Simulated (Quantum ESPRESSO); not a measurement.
# Angle-resolved view of monolayer T-TaS2, part 2 of 3

How far below the vacuum do the levels of monolayer T-TaS2 lie, and where along the normal do they sit? The plain 1×1 cell leaves out the charge-density wave that the real sheet forms.

Quantum ESPRESSO 7.5; DFT, PBE, plane waves, ultrasoft GBRV pseudopotentials, scalar-relativistic (the session's first sound run).

So far, work function, upper face (eV): step 7 (planar potential and vacuum level) 5.01.

**8. Bands by layer**

The bands are solved at chosen points on the fixed potential, and their plane-wave coefficients give each state's share by layer.

Input file bands.in:

```
&control
  calculation = 'bands'
  prefix = 'pes'
  outdir = './tmp'
  pseudo_dir = './pp'
  verbosity = 'high'
/
&system
  ibrav = 0
  nat = 3
  ntyp = 2
  ecutwfc = 40.0
  ecutrho = 200.0
  occupations = 'smearing'
  nbnd = 21
  smearing = 'fd'
  degauss = 0.00147
  nspin = 2
  starting_magnetization(2) = -0.046
/
&electrons
  conv_thr = 1.8e-08
  mixing_beta = 0.3
  electron_maxstep = 120
  mixing_mode = 'local-TF'
  diago_full_acc = .true.
/
ATOMIC_SPECIES
S 32.0600 s_pbe_v1.4.uspp.F.UPF
Ta 180.9479 ta_pbe_v1.uspp.F.UPF
CELL_PARAMETERS angstrom
 3.350000240 0.000000000 0.000000000
 -1.675000120 2.901183960 0.000000000
 0.000000000 0.000000000 17.930001930
ATOMIC_POSITIONS crystal
S 0.333333330 0.666666670 0.585496010
Ta 0.000000000 0.000000000 0.500000000
S 0.666666670 0.333333330 0.414503990
K_POINTS crystal
48
 0.33333333 0.33333333 0.00000000 1
 0.31666667 0.31666667 0.00000000 1
 0.30000000 0.30000000 0.00000000 1
 0.28333333 0.28333333 0.00000000 1
 0.26666667 0.26666667 0.00000000 1
 0.25000000 0.25000000 0.00000000 1
 ! [... 40 more points ...]
 0.36666667 0.26666667 0.00000000 1
 0.35000000 0.30000000 0.00000000 1
```

On the command line:

```sh
> OMP_NUM_THREADS=1 mpirun -n 4 pw.x -nk 4 -in bands.in > bands.out
```

Elapsed: 61 s, on 4 MPI ranks of Intel Xeon Platinum 8259CL at 2.50GHz (Skylake/Cascade Lake), shared host; 4 min of CPU time.

A(k,E), total, spin up over k along the path and E. Zero: Fermi level.

Ten even steps from '_' (0.02 eV⁻¹) to '@' (4.32 eV⁻¹), each cell a mean:
```
++..________::..__..--**%%##++::::::--**==--::::----..__::++
__::--::..__..++**++**++==++++--::::--..__________..::--..__
______::----::......__________::--::________::----..________
__..--::::--::__________________________::++==----====..____
::::________..--____________________--**++::______..::++**::
%%==::__________--..____________==**==__________________::%%
__::++**==--------==--______==**--______________________::..
________::--==--====**@@%%@@++..____________________..::____
______________________..--....::--::______________::::______
______________________==**==______..----::......::..________
__________________..==--__::++--________..::::::..__________
____________::--====--______::--++++==----------..__________
______..----....==++----::----==....--==::..__..--..________
__..--::..__--==--______..______::______::--------++==--::__
@@##==::++**==::::--::::::::::--==++----::::........--==##@@
..::==%%++....--....==++++++==..__..::..--++++++++++**++::..
__::--....----..::--..________::--::--==....::====::..::::__
%%++----==****++..________________--==------::....::----==%%
::------::______--::..______..::--::..--::____________..--::
____________________::------::..________..--..____..--::____
____________________________________________::----::________
____________________________________________________________
```
Columns: k along the path (Å⁻¹) from 0 to 2.96; rows upwards: E (eV) from -7.7 to 4.47.

A(k,E), total, spin dn over k along the path and E. Zero: Fermi level.

Values in eV⁻¹, 12 rows by 16 columns, each cell a mean:
```
1.21 0.54 0.21 0.96 1.31 2.01 2.93 2.56 1.23 1.30 1.62 0.82 0.74 0.99 0.92 1.22
0.11 1.13 1.64 1.02 0.66 0.47 0.14 0.27 0.86 0.63 0.15 0.87 1.40 1.13 0.41 0.09
1.47 0.33 0.15 0.74 0.65 0.09 0.07 0.07 0.16 1.27 1.78 1.05 0.50 0.79 1.54 1.82
1.32 1.80 1.57 1.04 1.30 1.55 0.56 1.25 1.78 0.64 0.09 0.05 0.04 0.05 0.37 0.99
0.05 0.08 0.31 0.85 0.94 1.27 2.41 1.65 0.95 0.66 0.12 0.06 0.06 0.52 0.63 0.05
0.03 0.04 0.05 0.08 0.13 1.02 1.76 1.58 0.54 0.43 0.91 0.94 0.94 0.45 0.04 0.03
0.06 0.10 0.68 0.95 1.73 1.74 0.50 1.06 1.81 1.79 1.51 1.04 1.00 0.47 0.09 0.06
1.61 1.14 0.98 1.74 1.17 0.31 0.71 0.41 0.84 0.75 0.68 1.03 1.01 1.51 1.36 1.52
1.31 2.40 2.14 0.97 1.04 1.64 1.72 1.69 1.18 1.28 1.54 1.80 1.85 1.81 2.30 1.41
2.34 1.22 1.70 1.95 1.30 0.16 0.07 0.09 0.65 1.69 1.37 0.97 0.94 0.94 1.03 2.26
0.42 0.84 0.27 0.09 0.42 0.88 0.88 0.89 0.79 0.19 0.60 0.83 0.32 0.62 0.91 0.50
0.03 0.03 0.03 0.02 0.02 0.04 0.05 0.04 0.03 0.02 0.03 0.15 0.66 0.36 0.06 0.03
```
Columns: k along the path (Å⁻¹) from 0 to 2.96; rows upwards: E (eV) from -7.7 to 4.47.

A(k,E), top over k along the path and E. Zero: Fermi level.

Values in eV⁻¹, 12 rows by 16 columns, each cell a mean:
```
0.45 0.22 0.08 0.43 0.64 1.07 1.64 1.40 0.63 0.62 0.75 0.39 0.36 0.47 0.40 0.46
0.03 0.23 0.44 0.40 0.32 0.24 0.07 0.14 0.43 0.28 0.05 0.15 0.12 0.12 0.08 0.03
0.39 0.06 0.04 0.18 0.20 0.04 0.03 0.03 0.06 0.39 0.42 0.13 0.03 0.07 0.26 0.47
0.32 0.57 0.54 0.42 0.50 0.55 0.20 0.43 0.62 0.22 0.03 0.01 0.01 0.02 0.12 0.24
0.02 0.03 0.09 0.24 0.28 0.38 0.63 0.46 0.30 0.22 0.04 0.03 0.02 0.22 0.24 0.02
0.01 0.02 0.02 0.04 0.07 0.58 1.17 0.97 0.29 0.16 0.32 0.36 0.39 0.20 0.02 0.01
0.03 0.06 0.46 0.62 1.00 1.01 0.29 0.61 1.05 1.08 0.93 0.66 0.68 0.30 0.05 0.03
1.04 0.75 0.57 0.91 0.61 0.14 0.37 0.20 0.42 0.35 0.38 0.62 0.60 0.93 0.87 0.99
0.76 1.36 1.13 0.50 0.45 0.59 0.57 0.58 0.45 0.64 0.75 0.90 0.96 0.97 1.33 0.82
1.31 0.63 0.84 0.91 0.56 0.07 0.03 0.04 0.27 0.77 0.72 0.58 0.63 0.61 0.60 1.27
0.24 0.47 0.14 0.04 0.20 0.42 0.41 0.42 0.37 0.09 0.28 0.40 0.17 0.32 0.50 0.29
0.02 0.02 0.01 0.01 0.01 0.02 0.02 0.02 0.01 0.01 0.01 0.08 0.34 0.19 0.03 0.02
```
Columns: k along the path (Å⁻¹) from 0 to 2.96; rows upwards: E (eV) from -7.7 to 4.47.

A(k,E), middle over k along the path and E. Zero: Fermi level.

Values in eV⁻¹, 12 rows by 16 columns, each cell a mean:
```
1.01 0.41 0.17 0.71 0.93 1.06 1.36 1.24 0.77 0.96 1.21 0.62 0.50 0.66 0.69 1.02
0.11 1.40 1.87 0.90 0.49 0.32 0.08 0.17 0.63 0.48 0.15 1.09 2.01 1.53 0.50 0.09
1.63 0.41 0.18 0.85 0.63 0.07 0.04 0.05 0.13 1.31 2.15 1.56 0.81 1.20 1.98 2.03
1.43 1.73 1.48 0.92 1.13 1.31 0.42 1.02 1.57 0.61 0.09 0.05 0.04 0.05 0.33 1.06
0.05 0.07 0.30 0.82 0.86 1.15 2.33 1.56 0.83 0.57 0.09 0.05 0.04 0.36 0.50 0.05
0.02 0.02 0.03 0.04 0.06 0.37 0.35 0.46 0.24 0.33 0.74 0.69 0.60 0.28 0.03 0.02
0.03 0.04 0.19 0.24 0.60 0.58 0.17 0.35 0.60 0.59 0.48 0.28 0.22 0.13 0.04 0.03
0.59 0.39 0.36 0.75 0.50 0.18 0.32 0.22 0.39 0.38 0.28 0.41 0.40 0.51 0.47 0.54
0.63 1.04 1.07 0.44 0.62 1.27 1.43 1.36 0.87 0.58 0.85 0.95 0.91 0.90 0.98 0.67
0.80 0.58 0.91 1.34 1.00 0.13 0.06 0.07 0.49 1.24 0.72 0.37 0.25 0.26 0.33 0.77
0.13 0.27 0.11 0.06 0.35 0.75 0.75 0.76 0.67 0.15 0.38 0.43 0.14 0.26 0.35 0.16
0.01 0.01 0.01 0.01 0.02 0.03 0.04 0.03 0.02 0.02 0.02 0.07 0.30 0.16 0.02 0.01
```
Columns: k along the path (Å⁻¹) from 0 to 2.96; rows upwards: E (eV) from -7.7 to 4.47.

Peaks of A(k,E) at the labelled points: for each region the eleven nearest the zero at most, each over 6 % of that point's highest, and the highest may be left out; weight and spread sum the levels within three half widths or 0.3 eV, so near peaks share levels. Peaks of the spectral function, the first 40 of 67 rows:

```csv
point,weight on,E (eV),A (1/eV),weight near the peak,rms spread of levels (eV)
K,total,-5.48,10.83,6,0.083
K,total,-5.32,17.24,6,0.083
K,total,-3.66,17.31,6,0.079
K,total,-3.52,11.2,6,0.079
K,total,1.4,10.03,6,0.1
K,total,1.6,16.89,6,0.1
K,total,4.38,15.9,4,0
K,top,-5.48,3.222,1.691,0.085
K,top,-5.32,4.667,1.691,0.085
K,top,-3.66,4.886,1.866,0.082
K,top,-3.52,3.962,1.866,0.082
K,top,1.6,2.616,0.758,0.075
K,top,4.38,2.907,0.731,0
K,middle,-5.32,3.204,0.997,0.074
K,middle,-3.68,4.615,1.252,0.045
K,middle,1.4,5.938,3.294,0.102
K,middle,1.6,8.837,3.294,0.102
K,middle,4.38,6.689,1.683,0
Γ,total,-6.32,7.919,2,0
Γ,total,-3.88,15.98,4,0
Γ,total,-2.7,7.975,2,0
Γ,total,-0.78,16.11,4,0
Γ,total,0.1,16.79,6,0.117
Γ,total,0.34,9.588,6,0.117
Γ,total,3.98,16.95,6,0.11
Γ,total,4.22,10.06,6,0.11
Γ,top,-6.32,1.872,0.473,0
Γ,top,-3.88,2.575,0.642,0
Γ,top,-2.7,2.314,0.583,0
Γ,top,-0.78,5.761,1.443,0
Γ,top,0.1,1.244,0.68,0.121
Γ,top,0.34,1.809,0.68,0.121
Γ,top,3.98,4.778,1.677,0.109
Γ,top,4.22,2.773,1.677,0.109
Γ,middle,-6.32,3.398,0.859,0
Γ,middle,-3.88,6.773,1.698,0
Γ,middle,-2.7,1.242,0.305,0
Γ,middle,-0.78,0.888,0.198,0
Γ,middle,0.1,10.09,3.065,0.097
Γ,middle,0.34,3.269,3.065,0.097
```

States with weight above 0.08 nearest the zero at K of the zone, within the window kept, -6.8 to 4.5 eV (levels that the program groups as degenerate share a row):

```csv
E (eV),"weight, total","weight, top","weight, middle",spin
-3.67,2.00,0.54,0.58,down
-3.67,2.00,0.54,0.58,up
-3.50,1.00,0.39,0.05,down
-3.50,1.00,0.39,0.05,up
1.39,1.00,0.06,0.61,up
1.40,1.00,0.06,0.61,down
1.61,2.00,0.32,1.03,up
1.61,2.00,0.32,1.03,down
4.38,2.00,0.37,0.84,down
4.38,2.00,0.37,0.84,up
```

States with weight above 0.08 nearest the zero at Γ of the zone, within the window kept, -6.8 to 4.5 eV (levels that the program groups as degenerate share a row):

```csv
E (eV),"weight, total","weight, top","weight, middle",spin
-3.88,2.00,0.32,0.85,up
-3.88,2.00,0.32,0.85,down
-2.71,1.00,0.29,0.15,up
-2.71,1.00,0.29,0.15,down
-0.78,2.00,0.72,0.10,down
-0.78,2.00,0.72,0.10,up
0.09,2.00,0.13,1.24,up
0.10,2.00,0.13,1.24,down
0.34,1.00,0.21,0.29,up
0.34,1.00,0.21,0.29,down
```

States with weight above 0.08 nearest the zero at M of the zone, within the window kept, -6.8 to 4.5 eV (levels that the program groups as degenerate share a row):

```csv
E (eV),"weight, total","weight, top","weight, middle",spin
-2.89,1.00,0.30,0.20,up
-2.88,1.00,0.30,0.20,down
-2.00,1.00,0.35,0.08,down
-2.00,1.00,0.35,0.08,up
-1.16,1.00,0.20,0.34,up
-1.16,1.00,0.20,0.34,down
2.50,1.00,0.01,0.85,up
2.50,1.00,0.01,0.85,down
3.07,1.00,0.04,0.68,up
3.07,1.00,0.04,0.68,down
```

**9. With spin–orbit coupling: self-consistent run**

This step: DFT, PBE, plane waves, norm-conserving PseudoDojo pseudopotentials, with spin-orbit coupling (Quantum ESPRESSO 7.5).

Spin–orbit coupling splits and shifts levels of heavy atoms, so the bands are solved again with spinors.

Input file scf.in:

```
&control
  calculation = 'scf'
  prefix = 'pes'
  outdir = './tmp'
  pseudo_dir = './pp'
  tprnfor = .true.
/
&system
  ibrav = 0
  nat = 3
  ntyp = 2
  ecutwfc = 58.0
  ecutrho = 232.0
  occupations = 'smearing'
  nbnd = 42
  smearing = 'fd'
  degauss = 0.00147
  starting_magnetization(2) = -0.046
  noncolin = .true.
  lspinorb = .true.
/
&electrons
  conv_thr = 1.8e-08
  mixing_beta = 0.3
  electron_maxstep = 120
  mixing_mode = 'local-TF'
/
ATOMIC_SPECIES
S 32.0600 S.upf
Ta 180.9479 Ta.upf
CELL_PARAMETERS angstrom
 3.350000240 0.000000000 0.000000000
 -1.675000120 2.901183960 0.000000000
 0.000000000 0.000000000 17.930001930
ATOMIC_POSITIONS crystal
S 0.333333330 0.666666670 0.585496010
Ta 0.000000000 0.000000000 0.500000000
S 0.666666670 0.333333330 0.414503990
K_POINTS automatic
12 12 1 0 0 0
```

On the command line:

```sh
> OMP_NUM_THREADS=1 mpirun -n 4 pw.x -nk 4 -in scf.in > scf.out
```

Elapsed: 4.3 min, on 4 MPI ranks; 17 min of CPU time.

This step gave:

```
free energy            : -2378.8157 eV
Fermi energy           : 0.1316 eV
absolute magnetization : 0.01 μB
```

**10. With spin–orbit coupling: planar potential**

Input file pp.in:

```
&inputpp
  prefix = 'pes'
  outdir = './tmp'
  filplot = 'v.dat'
  plot_num = 11
/
```

Input file average.in:

```
1
v.dat
1.0
400
3
3.779
```

On the command line:

```sh
> OMP_NUM_THREADS=1 pp.x -in pp.in > pp.out
> OMP_NUM_THREADS=1 average.x < average.in > average.out
```

The job ended after 3.6 s (1 MPI rank).

This step gave:

```yaml
work_function_upper_face: 5.006 eV
work_function_lower_face: 5.006 eV
```

From the Fermi level. Table of planar mean, electrostatic potential by z:

```csv
z (Å),"planar mean, electrostatic potential (eV)"
0.0,5.01
0.5,5.01
1.0,5.01
1.5,5.01
2.0,5.01
2.5,5.01
3.0,5.01
3.5,5.01
4.0,5.00
4.5,5.00
5.0,4.99
5.5,4.91
6.0,4.52
6.5,2.63
7.0,-5.31
7.5,-12.5
8.0,-7.20
8.5,-14.5
9.0,-25.0
9.5,-12.3
10.0,-7.74
10.5,-12.5
11.0,-3.69
11.5,3.10
12.0,4.62
12.5,4.93
13.0,4.99
13.5,5.00
14.0,5.01
14.5,5.01
15.0,5.01
15.5,5.01
16.0,5.01
16.5,5.01
17.0,5.01
17.5,5.01
```

**11. With spin–orbit coupling**

The bands are solved at chosen points on the fixed potential.

Changes to bands.in since step 8:

```diff
@@ -11,10 +11,11 @@
   ntyp = 2
-  ecutwfc = 40.0
-  ecutrho = 200.0
+  ecutwfc = 58.0
+  ecutrho = 232.0
   occupations = 'smearing'
-  nbnd = 21
+  nbnd = 42
   smearing = 'fd'
   degauss = 0.00147
-  nspin = 2
   starting_magnetization(2) = -0.046
+  noncolin = .true.
+  lspinorb = .true.
 /
@@ -28,4 +29,4 @@
 ATOMIC_SPECIES
-S 32.0600 s_pbe_v1.4.uspp.F.UPF
-Ta 180.9479 ta_pbe_v1.uspp.F.UPF
+S 32.0600 S.upf
+Ta 180.9479 Ta.upf
 CELL_PARAMETERS angstrom
@@ -39,3 +40,3 @@
 K_POINTS crystal
-48
+61
  0.33333333 0.33333333 0.00000000 1
@@ -46,4 +47,4 @@
  0.25000000 0.25000000 0.00000000 1
- ! [... 40 more points ...]
- 0.36666667 0.26666667 0.00000000 1
- 0.35000000 0.30000000 0.00000000 1
+ ! [... 53 more points ...]
+ 0.34166667 0.31666667 0.00000000 1
+ 0.33333333 0.33333333 0.00000000 1
```

On the command line:

```sh
> OMP_NUM_THREADS=1 mpirun -n 4 pw.x -nk 4 -in bands.in > bands.out
```

Wall time 5.3 min (4 MPI ranks); 21 min of CPU time.

The electronic bands at the labelled points (eV, zero at the Fermi level; # counts the bands kept):

```csv
point,#7,#8,#9,#10,#11,#12,#13,#14
K,-3.65,-3.65,-3.46,-3.46,1.35,1.36,1.49,1.49
halfway,-3.20,-3.20,-2.11,-2.11,0.27,0.28,0.75,0.76
Γ,-0.84,-0.84,-0.71,-0.71,0.01,0.01,0.11,0.11
halfway,-2.23,-2.23,-1.99,-1.99,-0.55,-0.55,1.51,1.51
M,-2.91,-2.90,-1.98,-1.98,-1.15,-1.15,2.46,2.46
halfway,-3.56,-3.56,-2.95,-2.95,0.05,0.05,2.17,2.17
K,-3.65,-3.65,-3.46,-3.46,1.35,1.36,1.49,1.49
```

Of the bands kept, 2 cross the Fermi level on this path (spinor bands, one electron each).

**12. With PBEsol: self-consistent run**

This step: DFT, PBEsol, plane waves, ultrasoft GBRV pseudopotentials, scalar-relativistic (Quantum ESPRESSO 7.5).

The run is repeated with PBEsol on the same cell, to see how much the levels hang on the functional.

Changes to scf.in since step 9:

```diff
@@ -11,11 +11,10 @@
   ntyp = 2
-  ecutwfc = 58.0
-  ecutrho = 232.0
+  ecutwfc = 40.0
+  ecutrho = 200.0
   occupations = 'smearing'
-  nbnd = 42
+  nbnd = 21
   smearing = 'fd'
   degauss = 0.00147
+  nspin = 2
   starting_magnetization(2) = -0.046
-  noncolin = .true.
-  lspinorb = .true.
 /
@@ -28,4 +27,4 @@
 ATOMIC_SPECIES
-S 32.0600 S.upf
-Ta 180.9479 Ta.upf
+S 32.0600 s_pbesol_v1.4.uspp.F.UPF
+Ta 180.9479 ta_pbesol_v1.uspp.F.UPF
 CELL_PARAMETERS angstrom
```

On the command line:

```sh
> OMP_NUM_THREADS=1 mpirun -n 4 pw.x -nk 4 -in scf.in > scf.out
```

Elapsed: 61 s, on 4 MPI ranks; 4 min of CPU time.

Numbers from this step:

```yaml
free_energy: -2585.1999 eV
fermi_energy: 0.06946 eV
site_moments: 0, 5.00e-4, 0 μB
```

**13. With PBEsol: planar potential**

pp.in is that of step 10.

average.in is that of step 10.

On the command line:

```sh
> OMP_NUM_THREADS=1 pp.x -in pp.in > pp.out
> OMP_NUM_THREADS=1 average.x < average.in > average.out
```

Wall time 4.6 s (1 MPI rank).

This step gave:

```
work function, upper face : 5.064 eV
work function, lower face : 5.064 eV
```

From the Fermi level. Table of planar mean, electrostatic potential by z:

z (Å), planar mean, electrostatic potential (eV) and a bar from the least value:
```
      0.0        5.1 ##############################
      0.5        5.1 ##############################
      1.0        5.1 ##############################
      1.5        5.1 ##############################
      2.0        5.1 ##############################
      2.5        5.1 ##############################
      3.0        5.1 ##############################
      3.5        5.1 ##############################
      4.0        5.1 ##############################
      4.5        5.1 ##############################
      5.0        5.0 ##############################
      5.5        5.0 ##############################
      6.0        4.6 #############################
      6.5        2.7 ##########################
      7.0       -5.5 ############
      7.5      -12.4 
      8.0       -7.1 #########
      8.5       -7.0 #########
      9.0       -7.3 #########
      9.5       -6.8 ##########
     10.0       -7.8 ########
     10.5      -12.4 
     11.0       -3.8 ###############
     11.5        3.2 ###########################
     12.0        4.7 #############################
     12.5        5.0 ##############################
     13.0        5.0 ##############################
     13.5        5.1 ##############################
     14.0        5.1 ##############################
     14.5        5.1 ##############################
     15.0        5.1 ##############################
     15.5        5.1 ##############################
     16.0        5.1 ##############################
     16.5        5.1 ##############################
     17.0        5.1 ##############################
     17.5        5.1 ##############################
```

(Part 2 of 3 ends here.)

[Logs are printed without paths, hosts, clocks, repeated set-up lines and the standing remarks that a program may print on its own settings, such as how far it seeks lower states.]

[Hosts, paths, dates, database ids (printed as entryN), source tags and the programs' standing remarks are cut or masked in the printed files.]

[Maps of the electrostatic potential energy from the unnamed code leave out the sawtooth potential of an applied field or a dipole correction, so their vacuum need not be flat; work functions include it.]
